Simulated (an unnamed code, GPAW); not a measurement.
# TePtSe (model structure): what the settings do to the optical spectrum

Aim: to see which settings the spectrum of TePtSe (model structure) depends on. The structure is a model built here, which may or may not match a known phase. The cell is first relaxed with the unnamed code.

Program: GPAW 26.7.0. Level of theory: DFT, LDA, plane-wave PAW (GPAW data sets), scalar-relativistic, RPA, optical limit. Results are calculated unless marked as measured.

Most raw output is cut from this account.

## Step 1: Set-up

The cell holds 3 atoms: 1 Pt, 1 Te and 1 Se. Cell: a = 3.852 Å, b = 3.852 Å, c = 28.796 Å, α = 90.0°, β = 90.0°, γ = 120.0°. The Te of the upper face replaced by Se in a single layer of Te2Pt. Vacuum lies along c. The height across the vacuum is the one that the program set for its solve, not the one typed.

## Step 2: Relaxation

The structure was built or cut out here, so it is relaxed before any spectrum is computed.

This step: DFT, LDA, plane-wave PAW, default files, scalar-relativistic, relaxation (unnamed code).

File input.yaml:

```yaml
crystal:
  lattice:
    - [3.85232524, 0.0, 0.0]
    - [-1.92616262, 3.33621152, 0.0]
    - [0.0, 0.0, 18.6005]
  atoms:
    - { symbol: Pt, position: [0.33333333, 0.66666667, 0.5] }
    - { symbol: Te, position: [0.66666667, 0.33333333, 0.43284462] }
    - { symbol: Se, position: [0.0, 0.0, 0.56715538] }
  periodic: [true, true, false]
kpoints:
  mp_grid: { grid: [7, 7, 1] }
scf:
  occupations: { method: fermi_dirac, width: 0.05 }
hamiltonian:
  xc: lda
output:
  forces: true
  stress: true
relax:
  f_tol: 0.02
  max_steps: 50
  cell: {}
```

Launch:

```console
$ dft run input.yaml --threads 1 --pin off --max-ram 4096MiB --backend cpu --events-out ev --progress --plain --runs-dir out
```

Run time: 54 s. Hardware: 1 thread of Arm Neoverse V2, shared host; peak memory 0.48 GiB.

With the open boundary the program solves in a cell lengthened to 28.8 Å along the normal; volumes below are of that cell.

Relaxation path:

```csv
step,energy less that of the first step (eV),largest force component (eV/Å),volume (Å³)
1,0.0000,1.3433,370.10
2,0.0287,1.3469,366.66
3,-0.0826,0.1313,366.54
4,-0.0857,0.0232,363.46
5,-0.0860,0.0223,362.17
6,-0.0860,0.0003,362.26
7*,-0.0856,0.0004,362.26
```

Relaxation steps marked * repeat the geometry before them on a plane-wave basis chosen anew for their cell, so energy and pressure can jump there. Relaxation step 2 was tried and not accepted.

The run keeps the 6 symmetry operations that it works with, so distortions that break them were not tested.

| cell as run | before | after | change |
| --- | --- | --- | --- |
| a (Å) | 3.852 | 3.811 | -1.1 % |
| b (Å) | 3.852 | 3.811 | -1.1 % |

The atoms that moved most (Å, along periodic axes as changes of fractional coordinates times the final cell, across vacuum about the mean position):

```csv
atom,dx,dy,dz,length
Te2,0.000,0.000,-0.103,0.103
Se3,0.000,0.000,0.061,0.061
Pt1,0.000,0.000,0.043,0.043
```

Final coordinates:

```xyz
3
Lattice="3.8113 0.0000 0.0000 -1.9057 3.3007 0.0000 0.0000 0.0000 28.7965" Properties=species:S:1:pos:R:3
Pt    0.0000    2.2005    9.3428
Te    1.9057    1.1002    7.9477
Se    0.0000    0.0000   10.6102
```

The relaxation ends with a largest force component of 3.9e-4 eV/Å.

## Step 3: Ground state

First the ground state: is it a metal or has it a gap?

This step: DFT, LDA, plane-wave PAW (GPAW data sets), scalar-relativistic, ground state (GPAW 26.7.0).

The cell differs from the one that the last finished run ended in (c 28.796 → 18.601 Å).

File gs.py:

```python
from ase import Atoms
from ase.dft.bandgap import bandgap
from gpaw import GPAW, PW, FermiDirac

atoms = Atoms(['Pt', 'Te', 'Se'],
              cell=[[3.81132486, 0.00000000, 0.00000000],
                    [-1.90566243, 3.30070415, 0.00000000],
                    [0.00000000, 0.00000000, 18.60050000]],
              scaled_positions=[[0.33333333, 0.66666667, 0.50343175],
                                [0.66666667, 0.33333333, 0.42842853],
                                [0.00000000, 1.00000000, 0.57157147]],
              pbc=[True, True, False])
atoms.calc = GPAW(mode=PW(450), xc='LDA', kpts={'size': (7, 7, 1), 'gamma': True},
                  occupations=FermiDirac(0.05), maxiter=150, txt='gs.txt')
print('energy (eV)', atoms.get_potential_energy())
print('Fermi level (eV)', atoms.calc.get_fermi_level())
print('valence electrons', atoms.calc.get_number_of_electrons())
print('gap (eV)', bandgap(atoms.calc, output=None)[0])
print('direct gap (eV)', bandgap(atoms.calc, direct=True, output=None)[0])
atoms.calc.write('gs.gpw')
```

Launch:

```console
$ OMP_NUM_THREADS=1 python gs.py
```

Numbers from this step:

```
energy                 : -16.78 eV
Fermi energy           : -1.239 eV
gap on the k-mesh      : 0.9744 eV
direct gap on the mesh : 1.520 eV
electrons              : 28
```

There is a gap, 0.97 eV on this mesh (points off the mesh can give less), so no carriers' term is needed.

## Step 4: Bands for the response

The response needs many more empty bands than the density does.

This step: DFT, LDA, plane-wave PAW (GPAW data sets), scalar-relativistic, bands at fixed density (GPAW 26.7.0).

File nscf.py:

```python
from ase.dft.bandgap import bandgap
from gpaw import GPAW, FermiDirac

calc = GPAW('gs.gpw').fixed_density(kpts={'size': (18, 18, 1), 'gamma': True}, nbands=59, convergence={'bands': 53},
                                    occupations=FermiDirac(0.001), txt='nscf.txt')
print('gap (eV)', bandgap(calc, output=None)[0])
print('direct gap (eV)', bandgap(calc, direct=True, output=None)[0])
print('top band over the Fermi level (eV)', min(calc.get_eigenvalues(kpt=k)[52] for k in range(len(calc.get_ibz_k_points()))) - calc.get_fermi_level())
calc.write('full.gpw', mode='all')
```

Launch:

```console
$ OMP_NUM_THREADS=1 python nscf.py
```

This step gave:

* gap on the k-mesh: 0.9718 eV
* direct gap on the mesh: 1.219 eV

## Step 5: Dielectric function, RPA

Local fields let the induced charge screen the field inside the cell, which as a rule lowers ε, most along directions where the density is uneven.

This step: DFT, LDA, plane-wave PAW (GPAW data sets), scalar-relativistic, RPA, optical limit (GPAW 26.7.0).

File df.py:

```python
from gpaw.response.df import DielectricFunction

df = DielectricFunction('full.gpw', frequencies={'type': 'nonlinear', 'domega0': 0.03, 'omega2': 8},
                        ecut=80,
                        eta=0.1,
                        nbands=53,
                        truncation='2D',
                        txt='df.txt')
for direction in ['x', 'z']:
    df.get_polarizability(xc='RPA', direction=direction, filename=f'df_{direction}.csv')
```

Launch:

```console
$ OMP_NUM_THREADS=1 python df.py
```

Numbers from this step:

| Item | Value |
| --- | --- |
| static polarisability along x | 8.804 Å |

The absorbance of the free sheet, E ∥ x has structure finer than the step of the table below, so its rows give means over 0.5 eV, whole bins alone (the curve runs from 0 to 17.6 eV). Peaks (eV: height): 1.56: 13.2, 1.84: 11.9, 2.86: 10.9, 5.77: 15.5, 6.66: 15.1, 11.25: 9.36.

Sum at mesh points, not converged in k; values under the direct gap are tails of Lorentzian lines. The absorbance of the free sheet, E ∥ x by photon energy; means over each step:

```
photon energy (eV)  absorbance of the free sheet, E ∥ x (%)
               0.5                                    0.115
               1.0                                     1.70
               1.5                                     10.4
               2.0                                     9.94
               2.5                                     8.81
               3.0                                     9.68
               3.5                                     8.62
               4.0                                     7.66
               4.5                                     6.18
               5.0                                     8.76
               5.5                                     12.8
               6.0                                     14.2
               6.5                                     13.4
               7.0                                     10.3
               7.5                                     7.28
               8.0                                     5.68
               8.5                                     4.93
               9.0                                     6.15
               9.5                                     6.79
              10.0                                     6.00
              10.5                                     7.51
              11.0                                     8.03
              11.5                                     7.55
              12.0                                     7.15
              12.5                                     6.56
              13.0                                     6.33
              13.5                                     5.36
              14.0                                     5.09
              14.5                                     5.15
              15.0                                     4.65
              15.5                                     4.78
              16.0                                     4.66
              16.5                                     4.33
              17.0                                     3.72
```

## Step 6: Local-field cutoff, 15 eV

Local fields come from the short-wavelength part of the response; the cutoff sets how many plane waves describe it.

File df.py:

```python
from gpaw.response.df import DielectricFunction

df = DielectricFunction('full.gpw', frequencies={'type': 'nonlinear', 'domega0': 0.03, 'omega2': 8},
                        ecut=15,
                        eta=0.1,
                        nbands=53,
                        truncation='2D',
                        txt='df.txt')
for direction in ['z']:
    df.get_polarizability(xc='RPA', direction=direction, filename=f'df_{direction}.csv')
```

Launch:

```console
$ OMP_NUM_THREADS=1 python df.py
```

The local-field cutoff is low, so local fields may not be converged.

The runs together. The Im polarisability per area by photon energy; read off at these points:

| photon energy (eV) | base run (Å) | local-field cutoff, 15 eV (Å) |
| --- | --- | --- |
| 0.00 | 0 | 0 |
| 0.50 | 6.8e-4 | 7.2e-4 |
| 1.00 | 0.00199 | 0.00219 |
| 1.50 | 0.0111 | 0.0125 |
| 2.00 | 0.0290 | 0.0315 |
| 2.50 | 0.0478 | 0.0479 |
| 3.00 | 0.0257 | 0.0253 |
| 3.50 | 0.0339 | 0.0367 |
| 4.00 | 0.0593 | 0.0574 |
| 4.50 | 0.0372 | 0.0365 |
| 5.00 | 0.0682 | 0.0667 |
| 5.50 | 0.0803 | 0.0774 |
| 6.00 | 0.100 | 0.0978 |
| 6.50 | 0.123 | 0.120 |
| 7.00 | 0.133 | 0.133 |
| 7.50 | 0.115 | 0.119 |
| 8.00 | 0.131 | 0.145 |
| 8.50 | 0.130 | 0.125 |
| 9.00 | 0.121 | 0.102 |
| 9.50 | 0.150 | 0.130 |
| 10.00 | 0.159 | 0.131 |
| 10.50 | 0.163 | 0.144 |
| 11.00 | 0.196 | 0.177 |
| 11.50 | 0.193 | 0.176 |
| 12.00 | 0.235 | 0.220 |
| 12.50 | 0.298 | 0.272 |
| 13.00 | 0.253 | 0.228 |
| 13.50 | 0.299 | 0.252 |
| 13.60 | 0.308 | 0.261 |
| 14.00 | 0.251 | 0.233 |
| 14.50 | 0.251 | 0.223 |
| 15.00 | 0.267 | 0.235 |
| 15.50 | 0.285 | 0.308 |
| 16.00 | 0.350 | 0.377 |
| 16.50 | 0.449 | 0.466 |
| 16.75 | 0.473 | 0.480 |
| 17.00 | 0.462 | 0.472 |
| 17.39 | 0.465 | 0.498 |
| 17.50 | 0.452 | 0.482 |

## Step 7: Tetrahedron sum

Tetrahedron integration interpolates energies linearly between mesh points.

File df.py:

```python
from gpaw.response.df import DielectricFunction

df = DielectricFunction('full.gpw', frequencies={'type': 'nonlinear', 'domega0': 0.03, 'omega2': 8},
                        ecut=80,
                        eta=0.1,
                        nbands=53,
                        truncation='2D',
                        integrationmode='tetrahedron integration',
                        txt='df.txt')
for direction in ['x']:
    df.get_polarizability(xc='RPA', direction=direction, filename=f'df_{direction}.csv')
```

Launch:

```console
$ OMP_NUM_THREADS=1 python df.py
```

Read-outs, printed or worked out from the files:

* static polarisability along x: 8.374 Å

The tetrahedron sum gives smoother curves; where it departs from the point sum, at least one of the two isn't converged on this mesh.

The absorbance of the free sheet has structure finer than the step of the table below, so its rows give means over 0.5 eV, whole bins alone (the curve runs from 0 to 17.6 eV). Peaks (eV: height): base run 1.56: 13.2, 1.84: 11.9, 2.86: 10.9, 5.77: 15.5, 6.66: 15.1, 11.25: 9.36; tetrahedron sum 1.56: 11.0, 2.70: 10.6, 5.82: 14.8, 11.25: 8.35.

The runs together. Table of absorbance of the free sheet by photon energy; means over each step:

| photon energy (eV) | base run (%) | tetrahedron sum (%) |
| --- | --- | --- |
| 0.5 | 0.115 | 0.0986 |
| 1.0 | 1.70 | 1.29 |
| 1.5 | 10.4 | 9.56 |
| 2.0 | 9.94 | 9.92 |
| 2.5 | 8.81 | 9.26 |
| 3.0 | 9.68 | 10.0 |
| 3.5 | 8.62 | 9.46 |
| 4.0 | 7.66 | 7.16 |
| 4.5 | 6.18 | 5.94 |
| 5.0 | 8.76 | 8.95 |
| 5.5 | 12.8 | 12.9 |
| 6.0 | 14.2 | 14.2 |
| 6.5 | 13.4 | 12.9 |
| 7.0 | 10.3 | 9.79 |
| 7.5 | 7.28 | 7.58 |
| 8.0 | 5.68 | 6.09 |
| 8.5 | 4.93 | 5.18 |
| 9.0 | 6.15 | 6.16 |
| 9.5 | 6.79 | 6.73 |
| 10.0 | 6.00 | 6.44 |
| 10.5 | 7.51 | 7.00 |
| 11.0 | 8.03 | 7.53 |
| 11.5 | 7.55 | 7.24 |
| 12.0 | 7.15 | 7.05 |
| 12.5 | 6.56 | 6.41 |
| 13.0 | 6.33 | 6.11 |
| 13.5 | 5.36 | 5.42 |
| 14.0 | 5.09 | 4.96 |
| 14.5 | 5.15 | 5.02 |
| 15.0 | 4.65 | 4.59 |
| 15.5 | 4.78 | 4.73 |
| 16.0 | 4.66 | 4.58 |
| 16.5 | 4.33 | 4.29 |
| 17.0 | 3.72 | 3.76 |

The static polarisability goes from 8.80 to 8.37 Å.

## Step 8: Scissors of 1 eV

The gap is opened by hand; the transitions move up and the static response falls.

Edit df.py of step 7 so:

```diff
@@ -7,3 +7,3 @@
                         truncation='2D',
-                        integrationmode='tetrahedron integration',
+                        eshift=1,
                         txt='df.txt')
```

Launch:

```console
$ OMP_NUM_THREADS=1 python df.py
```

Numbers from this step:

| Quantity | Value |
| --- | --- |
| static polarisability along x | 6.212 Å |
| strongest absorbance peak | 2.539 eV |
| peak absorbance | 20.11 % |

The absorbance of the free sheet has structure finer than the step of the table below, so its rows give means over 0.5 eV, whole bins alone (the curve runs from 0 to 17.6 eV). Peaks (eV: height): base run 1.56: 13.2, 1.84: 11.9, 2.86: 10.9, 5.77: 15.5, 6.66: 15.1, 11.25: 9.36; scissors of 1 eV 2.55: 20.1, 2.82: 17.4, 3.81: 14.5, 6.76: 17.8, 7.67: 17.1, 12.18: 10.1.

The runs together. The absorbance of the free sheet by photon energy; means over each step:

```csv
photon energy (eV),base run (%),scissors of 1 eV (%)
0.5,0.115,0.0226
1.0,1.70,0.108
1.5,10.4,0.406
2.0,9.94,3.24
2.5,8.81,16.3
3.0,9.68,14.4
3.5,8.62,12.1
4.0,7.66,12.8
4.5,6.18,11.1
5.0,8.76,9.61
5.5,12.8,7.59
6.0,14.2,10.4
6.5,13.4,14.8
7.0,10.3,16.3
7.5,7.28,15.3
8.0,5.68,11.7
8.5,4.93,8.25
9.0,6.15,6.42
9.5,6.79,5.53
10.0,6.00,6.85
10.5,7.51,7.50
11.0,8.03,6.61
11.5,7.55,8.23
12.0,7.15,8.75
12.5,6.56,8.21
13.0,6.33,7.75
13.5,5.36,7.10
14.0,5.09,6.83
14.5,5.15,5.79
15.0,4.65,5.49
15.5,4.78,5.53
16.0,4.66,5.00
16.5,4.33,5.14
17.0,3.72,4.99
```

The static polarisability goes from 8.80 to 6.21 Å.

## Step 9: Coarser mesh, 12×12×1

A change of the response mesh tests the sum over the zone.

This step: DFT, LDA, plane-wave PAW (GPAW data sets), scalar-relativistic, bands at fixed density (GPAW 26.7.0).

Edit nscf.py of step 4 so:

```diff
@@ -3,3 +3,3 @@
 
-calc = GPAW('gs.gpw').fixed_density(kpts={'size': (18, 18, 1), 'gamma': True}, nbands=59, convergence={'bands': 53},
+calc = GPAW('gs.gpw').fixed_density(kpts={'size': (12, 12, 1), 'gamma': True}, nbands=59, convergence={'bands': 53},
                                     occupations=FermiDirac(0.001), txt='nscf.txt')
```

Launch:

```console
$ OMP_NUM_THREADS=1 python nscf.py
```

This step gave:

| Property | Result |
| --- | --- |
| gap on the k-mesh | 0.9775 eV |
| direct gap on the mesh | 1.357 eV |

Against step 4 (now k-mesh 12×12×1), the direct gap on the mesh goes from 1.22 eV to 1.36 eV.

(Continued in part 2 of 2.)

[Machine, clock and banner lines and Python warnings are left out of the logs.]

[Logs are printed without paths, hosts, clocks, repeated set-up lines and the standing remarks that a program may print on its own settings, such as how far it seeks lower states.]

[Hosts, paths, dates, database ids (printed as entryN), source tags and the programs' standing remarks are cut or masked in the printed files.]
